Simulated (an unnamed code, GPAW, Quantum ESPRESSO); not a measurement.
# The (100) face of bcc Li (6-atom slab): surface electronic structure, part 7 of 7

Aim: the bands that angle-resolved photoemission would see on the (100) face of bcc Li (6-atom slab), and the vacuum level.

unnamed code, Quantum ESPRESSO 7.5 and GPAW 26.7.0; DFT, PBEsol, plane-wave PAW, default files, scalar-relativistic (the session's first sound run).

So far, work function, upper face (eV): step 3 (relaxing the atoms, PBEsol) 3.06; step 4 (layer-resolved bands, DOS and potential, PBEsol) 3.01; step 6 (Quantum ESPRESSO: planar potential) 3.01; step 9 (GPAW, plane waves, PBEsol, GPAW) 3.01.

## (10) GPAW with atomic orbitals

This step: DFT, PBEsol, PAW datasets of GPAW, numerical atomic orbitals (LCAO), scalar-relativistic (GPAW 26.7.0).

An atomic-orbital basis pays off in large cells; this run shows what it costs in accuracy.

File run.py:

```python
import json
import numpy as np
from ase import Atoms
from ase.parallel import paropen
from gpaw import GPAW, PW, FermiDirac, Mixer, MixerDif, setup_paths

setup_paths.insert(0, '.')
atoms = Atoms(['Li', 'Li', 'Li', 'Li', 'Li', 'Li'],
              cell=[[3.5093, 0.0, 0.0], [0.0, 3.5093, 0.0], [0.0, 0.0, 22.77325]],
              scaled_positions=[[1.0, 1.0, 0.691903], [0.5, 0.5, 0.613363], [1.0, 1.0, 0.538524], [0.5, 0.5, 0.461476], [1.0, 1.0, 0.386637], [0.5, 0.5, 0.308097]],
              pbc=(True, True, True))
params = dict(mode='lcao',
              xc='PBEsol',
              kpts={'size': (10, 10, 1), 'gamma': True},
              occupations=FermiDirac(0.05),
              nbands=-10,
              maxiter=200,
              txt='gs.txt',
              basis='dzp',
              h=0.2,
              mixer=Mixer(0.05, 8, 80))
atoms.calc = calc = GPAW(**params)
atoms.get_potential_energy()
ef = calc.get_fermi_level()
nk, ns = len(calc.get_ibz_k_points()), calc.get_number_of_spins()
out = dict(free=atoms.get_potential_energy(force_consistent=True), ef=ef, nel=calc.get_number_of_electrons(), cell=atoms.cell[:], frac=atoms.get_scaled_positions(wrap=False),
           eig=[[calc.get_eigenvalues(k, s) for k in range(nk)] for s in range(ns)], forces=atoms.get_forces(apply_constraint=False))
out['v'] = calc.get_electrostatic_potential().mean(axis=(0, 1))
out['site_potential'] = calc.get_atomic_electrostatic_potentials()
dos = calc.dos(shift_fermi_level=False)
e = ef + np.arange(-30, 12, 0.05)
out['e'], out['dos'] = e - ef, dos.raw_dos(e, width=0.15)
kpts = [[0.5, 0.5, 0.0], [0.475, 0.475, 0.0], [0.45, 0.45, 0.0], [0.425, 0.425, 0.0], ..., [0.5, 0.464286, 0.0]]  # list cut here
bands = calc.fixed_density(kpts=kpts, symmetry='off', txt='bands.txt')
out['band_e'] = [[bands.get_eigenvalues(k, s) for k in range(len(kpts))] for s in range(ns)]
bands.write('bands.gpw', mode='all')
with paropen('out.json', 'w') as f:
    json.dump(out, f, default=lambda a: a.tolist())
```

On the command line:

```sh
gpaw-setup -f PBEsol Li > setup.log
OMP_NUM_THREADS=1 mpirun -n 8 gpaw python run.py > run.log
```

Numbers of over 12 decimals in the logs are rounded to 6 here.

Output:

```text
__  _  _
 | _ |_)|_||  |
 |__||  | ||/\| - 26.7.0

units:  Angstrom and eV
cores:  8
OpenMP: True

Versions:

Paths:

Git-hashes:

OMP_NUM_THREADS: 1

Environment variables:
  GPAW_CPUPY:          False
  GPAW_DEBUG:          False
  GPAW_MPI_BACKEND:    cgpaw
  GPAW_MPI_OPTIONS:    None
  GPAW_NO_C_EXTENSION: False
  GPAW_NO_GPU_MPI:     False
  GPAW_TRACE:          False
  GPAW_USE_GPUS:       False

Input parameters:
  mode=LCAO(),
  basis={'default': 'dzp'},
  h=0.2,
  kpts=MonkhorstPack(size=(10, 10, 1), gamma=True),
  maxiter=200,
  mixer=Pulay(name='pulay', nmaxold=8, beta=0.05, weight=80, sigma=0.015, g_ss=None),
  nbands=-10,
  occupations=Occupations(name='fermi-dirac', width=0.05, fixmagmom=False),
  xc=XC(name='PBEsol')
   .--------.
  /|        |
 * |        |
 | |        |
 | |        |
 | |        |
 | |        |
 | |        |
 | |        |
 | |        |
 | |        |
 Li|        |
 | |  Li    |
 | |        |
 | |        |
 Li|        |
 | |  Li    |
 | |        |
 | |        |
 Li|        |
 | |  Li    |
 | |        |
 | |        |
 | |        |
 | |        |
[...]
| .--------.
 |/        /
 *--------*

Atoms  # Å, Bohr magnetons
|   | symbol |        x |        y |         z |    initial magnetic moments |
|---|--------|----------|----------|-----------|-----------------------------|
| 0 |     Li | 3.509300 | 3.509300 | 15.756880 | ( 0.0000,  0.0000,  0.0000) |
| 1 |     Li | 1.754650 | 1.754650 | 13.968269 | ( 0.0000,  0.0000,  0.0000) |
| 2 |     Li | 3.509300 | 3.509300 | 12.263942 | ( 0.0000,  0.0000,  0.0000) |
| 3 |     Li | 1.754650 | 1.754650 | 10.509308 | ( 0.0000,  0.0000,  0.0000) |
| 4 |     Li | 3.509300 | 3.509300 |  8.804981 | ( 0.0000,  0.0000,  0.0000) |
| 5 |     Li | 1.754650 | 1.754650 |  7.016370 | ( 0.0000,  0.0000,  0.0000) |

Unit cell  # Å
| periodic |        x |        y |         z |   lengths |    angles |
|----------|----------|----------|-----------|-----------|-----------|
|      yes | 3.509300 | 0.000000 |  0.000000 |  3.509300 | 90.000000 |
|      yes | 0.000000 | 3.509300 |  0.000000 |  3.509300 | 90.000000 |
|      yes | 0.000000 | 0.000000 | 22.773250 | 22.773250 | 90.000000 |

Number of symmetries: 8
Symmetry operations  # r_c * U_cc + t_c -> r_c
|   | kind |            matrix            |
|---|------|------------------------------|
| 0 |  E   |  1, 0, 0,  0, 1, 0,  0, 0, 1 |
| 1 |  σ   |  1, 0, 0,  0,-1, 0,  0, 0, 1 |
| 2 |  σ   |  0, 1, 0,  1, 0, 0,  0, 0, 1 |
| 3 |  C4  |  0, 1, 0, -1, 0, 0,  0, 0, 1 |
| 4 |  C4  |  0,-1, 0,  1, 0, 0,  0, 0, 1 |
| 5 |  σ   |  0,-1, 0, -1, 0, 0,  0, 0, 1 |
| 6 |  σ   | -1, 0, 0,  0, 1, 0,  0, 0, 1 |
| 7 |  C2  | -1, 0, 0,  0,-1, 0,  0, 0, 1 |

BZ-sampling:
  Number of BZ points: 100
  Number of IBZ points: 21

  Monkhorst-Pack size: [10, 10, 1]
  Monkhorst-Pack shift: [0.05, 0.05, 0.0]

K-points  # in reciprocal-cell coordinates
|     |                                coordinates |     weight |
|-----|--------------------------------------------|------------|
|   0 | (  0.00000000,   0.00000000,   0.00000000) | 0.01000000 |
|   1 | (  0.10000000,   0.00000000,   0.00000000) | 0.04000000 |
|   2 | (  0.10000000,   0.10000000,   0.00000000) | 0.04000000 |
|   3 | (  0.20000000,   0.00000000,   0.00000000) | 0.04000000 |
|   4 | (  0.20000000,   0.10000000,   0.00000000) | 0.08000000 |
|   5 | (  0.20000000,   0.20000000,   0.00000000) | 0.04000000 |
|   6 | (  0.30000000,   0.00000000,   0.00000000) | 0.04000000 |
|   7 | (  0.30000000,   0.10000000,   0.00000000) | 0.08000000 |
|   8 | (  0.30000000,   0.20000000,   0.00000000) | 0.08000000 |
|   9 | (  0.30000000,   0.30000000,   0.00000000) | 0.04000000 |
| ... |                                            |            |
|  20 | (  0.50000000,   0.50000000,   0.00000000) | 0.01000000 |

basis functions: 30
Spin-components: 1 (collinear spins)
Bands:           13
Projectors:      30
Spin-degeneracy: 2
Datatype:        <class 'complex'>

  Storage: CPU
  Wave functions: 131_040 bytes (16_380 per core)

Parallelization:
  kpt:    8
  domain: 1
  band:   1

Density:
  Valence electrons: 6.0
  Components: 1
  Grid points: [ 16  16 112]
  Charge: 0.0  # |e|

Potential:
  Grid points: [ 16  16 112]

species:
  Li:
    name:    Lithium
    Z:       3.0
    valence: 1
    core:    2
    charge:  0.0  # [|e|]
    compensation charges:
      type: gauss
      rc: 0.33  # [Å]
      lmax: 2
    cutoffs:
      filter: 1.91  # [Å]
      core: 2.55  # [Å]
    projectors
    | kind |    occ | energy [eV] | rcut [Å] |
    |------|--------|-------------|----------|
    |   2s |  1.000 |      -2.822 |    1.058 |
    |   2p |  0.000 |      -1.056 |    1.058 |
    |    s |        |      24.389 |    1.058 |
    |    p |        |      26.155 |    1.058 |
    |    d |        |       0.000 |    1.058 |

    LCAO basis set for Li:
      Name: dzp
      File: Li.dzp.basis.gz
      Number of radial functions: 3
      Number of spherical harmonics: 5
        l=0, rc=10.8906 Bohr: 2s-sz confined orbital
        l=0, rc=6.6719 Bohr: 2s-dz split-valence wave
        l=1, rc=10.8906 Bohr: p-type Gaussian polarization
      Number of RI-basis functions 0

Reference energy: -1206.215239  # eV

eigensolver:
  <gpaw.new.lcao.eigensolver.LCAOEigensolver object at 0x142844fc9c10>
density mixing:
  Pulay-Mixer
  Linear mixing parameters: 0.05
  Old densities: 8
  Fourier metric: weight=80, sigma=0.015

occupation numbers:
  Fermi-Dirac:
    width: 0.0500  # eV

FastPoissonSolver using
    Stencil: 6*3+1=19 point O(h^6) finite-difference Laplacian
    FFT axes: [np.int64(0), np.int64(1), np.int64(2)]
    FST axes: []

xc functional:
  name: PBEsol with 2 nearest neighbor stencil
interpolation: tri-quintic # 5. degree polynomial

   .--------.
  /|        |
 * |        |
[...]
Li|        |
 | |  Li    |
[...]
Li|        |
 | |  Li    |
[...]
| |        |
 Li|        |
 | |  Li    |
 | |        |
 | |        |
 | |        |
 | |        |
 | |        |
 | |        |
 | |        |
 | .--------.
 |/        /
 *--------*

Atoms  # Å, Bohr magnetons
|   | symbol |        x |        y |         z |    initial magnetic moments |
|---|--------|----------|----------|-----------|-----------------------------|
| 0 |     Li | 3.509300 | 3.509300 | 15.756880 | ( 0.0000,  0.0000,  0.0000) |
| 1 |     Li | 1.754650 | 1.754650 | 13.968269 | ( 0.0000,  0.0000,  0.0000) |
| 2 |     Li | 3.509300 | 3.509300 | 12.263942 | ( 0.0000,  0.0000,  0.0000) |
| 3 |     Li | 1.754650 | 1.754650 | 10.509308 | ( 0.0000,  0.0000,  0.0000) |
| 4 |     Li | 3.509300 | 3.509300 |  8.804981 | ( 0.0000,  0.0000,  0.0000) |
| 5 |     Li | 1.754650 | 1.754650 |  7.016370 | ( 0.0000,  0.0000,  0.0000) |

Unit cell  # Å
| periodic |        x |        y |         z |   lengths |    angles |
|----------|----------|----------|-----------|-----------|-----------|
|      yes | 3.509300 | 0.000000 |  0.000000 |  3.509300 | 90.000000 |
|      yes | 0.000000 | 3.509300 |  0.000000 |  3.509300 | 90.000000 |
|      yes | 0.000000 | 0.000000 | 22.773250 | 22.773250 | 90.000000 |

Number of symmetries: 8
Symmetry operations  # r_c * U_cc + t_c -> r_c
|   | kind |            matrix            |
|---|------|------------------------------|
| 0 |  E   |  1, 0, 0,  0, 1, 0,  0, 0, 1 |
| 1 |  σ   |  1, 0, 0,  0,-1, 0,  0, 0, 1 |
| 2 |  σ   |  0, 1, 0,  1, 0, 0,  0, 0, 1 |
| 3 |  C4  |  0, 1, 0, -1, 0, 0,  0, 0, 1 |
| 4 |  C4  |  0,-1, 0,  1, 0, 0,  0, 0, 1 |
| 5 |  σ   |  0,-1, 0, -1, 0, 0,  0, 0, 1 |
| 6 |  σ   | -1, 0, 0,  0, 1, 0,  0, 0, 1 |
| 7 |  C2  | -1, 0, 0,  0,-1, 0,  0, 0, 1 |

BZ-sampling:
  Number of BZ points: 100
  Number of IBZ points: 21

  Monkhorst-Pack size: [10, 10, 1]
  Monkhorst-Pack shift: [0.05, 0.05, 0.0]

K-points  # in reciprocal-cell coordinates
|     |                                coordinates |     weight |
|-----|--------------------------------------------|------------|
|   0 | (  0.00000000,   0.00000000,   0.00000000) | 0.01000000 |
|   1 | (  0.10000000,   0.00000000,   0.00000000) | 0.04000000 |
|   2 | (  0.10000000,   0.10000000,   0.00000000) | 0.04000000 |
|   3 | (  0.20000000,   0.00000000,   0.00000000) | 0.04000000 |
|   4 | (  0.20000000,   0.10000000,   0.00000000) | 0.08000000 |
|   5 | (  0.20000000,   0.20000000,   0.00000000) | 0.04000000 |
|   6 | (  0.30000000,   0.00000000,   0.00000000) | 0.04000000 |
|   7 | (  0.30000000,   0.10000000,   0.00000000) | 0.08000000 |
|   8 | (  0.30000000,   0.20000000,   0.00000000) | 0.08000000 |
|   9 | (  0.30000000,   0.30000000,   0.00000000) | 0.04000000 |
| ... |                                            |            |
|  20 | (  0.50000000,   0.50000000,   0.00000000) | 0.01000000 |

basis functions: 30
Spin-components: 1 (collinear spins)
Bands:           13
Projectors:      30
Spin-degeneracy: 2
Datatype:        <class 'complex'>

  Storage: CPU
  Wave functions: 131_040 bytes (16_380 per core)

Parallelization:
  kpt:    8
  domain: 1
  band:   1

Density:
  Valence electrons: 6.0
  Components: 1
  Grid points: [ 16  16 112]
  Charge: 0.0  # |e|

Potential:
  Grid points: [ 16  16 112]

species:
  Li:
    name:    Lithium
    Z:       3.0
    valence: 1
    core:    2
    charge:  0.0  # [|e|]
    compensation charges:
      type: gauss
      rc: 0.33  # [Å]
      lmax: 2
    cutoffs:
      filter: 1.91  # [Å]
      core: 2.55  # [Å]
    projectors
    | kind |    occ | energy [eV] | rcut [Å] |
    |------|--------|-------------|----------|
    |   2s |  1.000 |      -2.822 |    1.058 |
    |   2p |  0.000 |      -1.056 |    1.058 |
    |    s |        |      24.389 |    1.058 |
    |    p |        |      26.155 |    1.058 |
    |    d |        |       0.000 |    1.058 |

    LCAO basis set for Li:
      Name: dzp
      File: Li.dzp.basis.gz
      Number of radial functions: 3
      Number of spherical harmonics: 5
        l=0, rc=10.8906 Bohr: 2s-sz confined orbital
        l=0, rc=6.6719 Bohr: 2s-dz split-valence wave
        l=1, rc=10.8906 Bohr: p-type Gaussian polarization
      Number of RI-basis functions 0

Reference energy: -1206.215239  # eV

eigensolver:
  <gpaw.new.lcao.eigensolver.LCAOEigensolver object at 0x142844e205f0>
density mixing:
  Pulay-Mixer
  Linear mixing parameters: 0.05
  Old densities: 8
  Fourier metric: weight=80, sigma=0.015

occupation numbers:
  Fermi-Dirac:
    width: 0.0500  # eV

FastPoissonSolver using
    Stencil: 6*3+1=19 point O(h^6) finite-difference Laplacian
    FFT axes: [np.int64(0), np.int64(1), np.int64(2)]
    FST axes: []

xc functional:
  name: PBEsol with 2 nearest neighbor stencil
interpolation: tri-quintic # 5. degree polynomial

convergence criteria:
- Maximum [total energy] change in last 3 cyles: 0.0005 eV / valence electron
- Maximum integral of absolute [dens]ity change: 0.0001 electrons / valence electron
- Maximum integral of absolute [eigenst]ate change: 4e-08 eV^2 / valence electron
maximum number of iterations: 200

SCF iterations
|iter     |      energy | eigst |  dens |
|---------|-------------|-------|-------|
|iter:   1|  -11.353000 |      c|       |
|iter:   2|  -10.961326 |      c| -0.60 |
|iter:   3|  -10.787799 |      c| -0.79 |
|iter:   4|  -10.702553 |      c| -0.96 |
|iter:   5|  -10.695085 |      c| -1.34 |
|iter:   6|  -10.696421 |      c| -1.51 |
|iter:   7|  -10.696586c|      c| -1.67 |
|iter:   8|  -10.696502c|      c| -2.01 |
|iter:   9|  -10.695837c|      c| -2.07 |
|iter:  10|  -10.695839c|      c| -3.64 |
|iter:  11|  -10.695838c|      c| -3.59 |
|iter:  12|  -10.695840c|      c| -4.20c|

Converged in 12 steps
Energy contributions relative to reference atoms: (reference = -1206.215239)

Energy contributions:
  Kinetic:          10.540581
  Coulomb:          -9.385857
  Zero:             -0.002047
  External:          0.000000
  Xc:              -11.838601
  Entropy:          -0.019832
  Spinorbit:         0.000000
  ----------------------------
  Free energy:     -10.705756
  Extrapolated:    -10.695840

dipole moment: (-6.068052, -6.068052, 0.000000)  # |e|*Ang

Fermi level: -1.225
Eigenvalues  # (at kpt = [0.000, 0.000, 0.000])
| band index |      eig [eV] | occ [0-2] |
|------------|---------------|-----------|
|          0 |        -4.668 |     2.000 |
|          1 |        -4.120 |     2.000 |
|          2 |        -3.196 |     2.000 |
|          3 |        -2.046 |     2.000 |
|          4 |        -0.830 |     0.001 |
|          5 |         1.133 |     0.000 |
|          6 |         3.130 |     0.000 |
|          7 |         4.440 |     0.000 |
|          8 |         4.440 |     0.000 |
|          9 |         5.309 |     0.000 |
|         10 |         5.309 |     0.000 |
|         11 |         6.751 |     0.000 |
|         12 |         6.751 |     0.000 |

No gap
No difference between direct/indirect transitions

Forces  # eV/Ang
|       x |       y |        z |
|---------|---------|----------|
| 0.00000 | 0.00000 | -0.06321 |  # Li   0
| 0.00000 | 0.00000 |  0.00689 |  # Li   1
| 0.00000 | 0.00000 | -0.01599 |  # Li   2
| 0.00000 | 0.00000 |  0.01599 |  # Li   3
| 0.00000 | 0.00000 | -0.00689 |  # Li   4
| 0.00000 | 0.00000 |  0.06321 |  # Li   5

```

This step gave:

```yaml
free_energy: -10.71 eV
fermi_energy: -1.225 eV
work_function_upper_face: 2.763 eV
work_function_lower_face: 2.763 eV
dos_at_the_fermi_level: 2.421 states/eV/cell
```

A(k,E), total over k along the path and E. Zero: Fermi level.

Values in eV⁻¹, 12 rows by 16 columns, each cell a mean:
```
0.7 1.7 1.6 1.2 0.1 0.4 1.0 0.7 0.3 1.1 1.1 1.2 0.3 0.1 1.7 0.4
2.2 1.6 1.3 0.5 1.0 0.1 0.1 0.1 0.6 1.4 0.8 0.2 0.5 2.3 1.1 2.4
2.1 1.1 0.7 1.0 0.4 1.0 1.0 1.1 0.5 1.1 2.0 2.2 1.8 1.9 2.8 2.1
0.1 1.4 1.1 0.8 0.9 1.1 1.1 1.1 1.1 0.6 1.9 2.6 3.3 2.7 1.0 0.1
0.0 0.2 1.4 1.1 1.1 0.5 0.3 0.3 1.0 1.0 1.5 1.9 0.9 0.1 0.0 0.0
0.0 0.0 0.3 1.6 1.2 1.0 1.2 1.1 1.1 1.5 0.6 0.0 0.0 0.0 0.0 0.0
0.0 0.0 0.0 0.2 1.1 1.9 2.0 2.1 1.3 0.5 0.0 0.0 0.0 0.0 0.0 0.0
0.0 0.0 0.0 0.0 0.0 0.1 0.3 0.2 0.0 0.0 0.0 0.0 0.0 0.0 0.0 0.0
0.0 0.0 0.0 0.0 0.0 0.0 0.0 0.0 0.0 0.0 0.0 0.0 0.0 0.0 0.0 0.0
0.0 0.0 0.0 0.0 0.0 0.0 0.0 0.0 0.0 0.0 0.0 0.0 0.0 0.0 0.0 0.0
0.0 0.0 0.0 0.0 0.0 0.0 0.0 0.0 0.0 0.0 0.0 0.0 0.0 0.0 0.0 0.0
0.0 0.0 0.0 0.0 0.0 0.0 0.0 0.0 0.0 0.0 0.0 0.0 0.0 0.0 0.0 0.0
```
Columns: k along the path (Å⁻¹) from 0 to 3.06; rows upwards: E (eV) from -7.7 to 2.44.

Peaks of A(k,E) at the labelled points: for each region the eleven nearest the zero at most, each over 6 % of that point's highest, and the highest may be left out; weight and spread sum the levels within three half widths or 0.3 eV, so near peaks share levels. Peaks of the spectral function:

```tsv
point	weight on	E (eV)	A (1/eV)	weight near the peak	rms spread of levels (eV)
M	total	0.62	12.73	2	0
M	total	1.48	12.8	2	0
M	top	0.62	2.935	0.46	0
M	top	1.48	5.5	0.861	0
M	middle	0.62	6.855	1.08	0
M	middle	1.48	1.804	0.278	0
Γ	total	-3.44	6.415	1	0
Γ	total	-2.9	6.366	1	0
Γ	total	-1.98	6.214	1	0
Γ	total	-0.82	6.395	1	0
Γ	total	0.4	6.332	1	0
Γ	total	2.36	6.364	1	0
Γ	top	-3.44	1.591	0.246	0
Γ	top	-2.9	2.804	0.442	0
Γ	top	-1.98	2.149	0.346	0
Γ	top	-0.82	2.465	0.385	0
Γ	top	0.4	2.651	0.419	0
Γ	top	2.36	2.655	0.417	0
Γ	middle	-3.44	3.233	0.508	0
Γ	middle	-2.9	0.759	0.115	0
Γ	middle	-1.98	1.916	0.309	0
Γ	middle	-0.82	1.464	0.229	0
Γ	middle	0.4	1.028	0.162	0
Γ	middle	2.36	1.051	0.165	0
X	total	-1.06	12.56	2	0
X	total	-0.52	12.59	2	0
X	total	0.48	12.44	2	0
X	total	2.48	12.74	2	0
X	top	-1.06	2.977	0.471	0
X	top	-0.52	5.017	0.8	0
X	top	0.48	4.616	0.742	0
X	top	2.48	5.605	0.88	0
X	middle	-1.06	6.603	1.058	0
X	middle	-0.52	2.555	0.4	0
X	middle	0.48	3.205	0.515	0
X	middle	2.48	1.527	0.239	0
```

The planar mean, electrostatic potential oscillates, so the rows of the table below give means over windows of 1.73 Å about each position, cut where the curve ends. Its maxima inside the range that stand out by 2 % of the span (Å: eV): 7.9: 0.643, 9.7: 0.472, 11.4: 0.655, 13.1: 0.472, 14.8: 0.643. Its minima: 7.0: -1.84, 8.8: -1.40, 10.5: -1.42, 12.3: -1.42, 13.9: -1.40, 15.8: -1.84.

From the Fermi level. The planar mean, electrostatic potential by z; means over each step:

z (Å), planar mean, electrostatic potential (eV) and a bar from the least value:
```
     0.86       2.76 ##############################
     2.59       2.76 ##############################
     4.32       2.69 #############################
     6.05       0.88 ############
     7.78      -0.38 
     9.51      -0.41 
    11.24      -0.28 #
    12.97      -0.41 
    14.70      -0.31 #
    16.43       0.22 ######
    18.16       2.63 #############################
    19.89       2.76 ##############################
    21.62       2.76 ##############################
```

Table of DOS by E, zero at the Fermi level; read off at these points:

```tsv
E (eV)	DOS (states/eV/cell)
-4.75	0
-4.55	0
-4.25	0
-4.05	0
-3.75	0.001
-3.55	0.102
-3.25	0.601
-3.05	0.868
-2.75	1.09
-2.55	1.64
-2.25	1.03
-2.05	1.42
-1.75	2.05
-1.55	1.91
-1.25	1.88
-1.05	2.88
-0.75	1.92
-0.55	2.71
-0.45	3.23
-0.25	2.53
-0.05	2.25
0.25	2.48
0.45	3.21
0.75	2.98
0.95	3.67
1.25	1.42
1.45	2.54
1.55	2.96
1.75	1.51
1.95	1.96
2.25	0.778
2.45	2.68
2.75	4.33
2.95	2.38
3.25	2.64
3.45	2.45
3.75	1.82
3.95	0.816
4.25	2.10
4.45	4.03
```

Levels are drawn here with a half width of 0.05 eV, so heights of A(k,E) don't compare between steps with other widths.

## (11) The programs side by side

Each program ran the same cell and functional with its own potentials and basis. Levels are from each run's zero of energy. The LCAO run uses a double-zeta polarised basis, which isn't converged: its levels can miss those of plane waves by tenths of an eV or more, filled ones included.

```tsv
quantity	unnamed code	QE	GPAW	GPAW LCAO
work function, upper face (eV)	3.01	3.01	3.01	2.76
level at M (eV)	0.42	0.42	0.42	0.62
level at M (eV)	1.13	1.13	1.14	-
level at M (eV)	2.32	2.32	2.32	-
level at Γ (eV)	-1.88	-1.88	-1.88	-1.97
level at Γ (eV)	-0.74	-0.74	-0.75	-0.82
level at Γ (eV)	0.35	0.35	0.35	0.40
level at Γ (eV)	1.54	1.54	1.54	-
level at X (eV)	-1.02	-1.02	-1.02	-1.05
level at X (eV)	-0.50	-0.51	-0.50	-0.51
level at X (eV)	0.17	0.18	0.18	0.47
level at X (eV)	2.29	2.29	2.29	2.48
```

## (12) Outcome

```
work function : 3.01 eV
```

In words: The Fermi level of the (100) face of bcc Li (6-atom slab) lies 3.01 eV below the vacuum. No level with weight over 0.3 between −3.0 and 2.9 eV at the labelled points has over 36 % of its weight in the top region and under 6 % in the middle, the test used here for a surface state; levels near these limits can still be surface states of a thicker slab. The plane-wave programs agree on the work function, upper face to 0.01 eV. Over the 11 levels in this table, those of QE differ from the unnamed code's by 0.000 eV on average and 0.002 eV at most, matching each to the nearest level within 0.3 eV. Over the 11 levels in this table, those of GPAW differ from the unnamed code's by 0.001 eV on average and 0.002 eV at most, matching each to the nearest level within 0.3 eV. Over the 8 levels in this table, those of GPAW LCAO differ from the unnamed code's by 0.117 eV on average and 0.297 eV at most, matching each to the nearest level within 0.3 eV; 3 of 11 found no partner that near. Small or evenly spaced maxima in the DOS and spectra can be ripples of the k-mesh or the slab's few quantum-well levels. The slab's own atoms span 8.7 Å, so bulk bands appear as a few quantum-well levels, and states of the two faces can mix.

[Logs are printed without paths, hosts, clocks, repeated set-up lines and the standing remarks that a program may print on its own settings, such as how far it seeks lower states.]

[Hosts, paths, dates, database ids (printed as entryN), source tags and the programs' standing remarks are cut or masked in the printed files.]

[Maps of the electrostatic potential energy from the unnamed code leave out the sawtooth potential of an applied field or a dipole correction, so their vacuum need not be flat; work functions include it.]
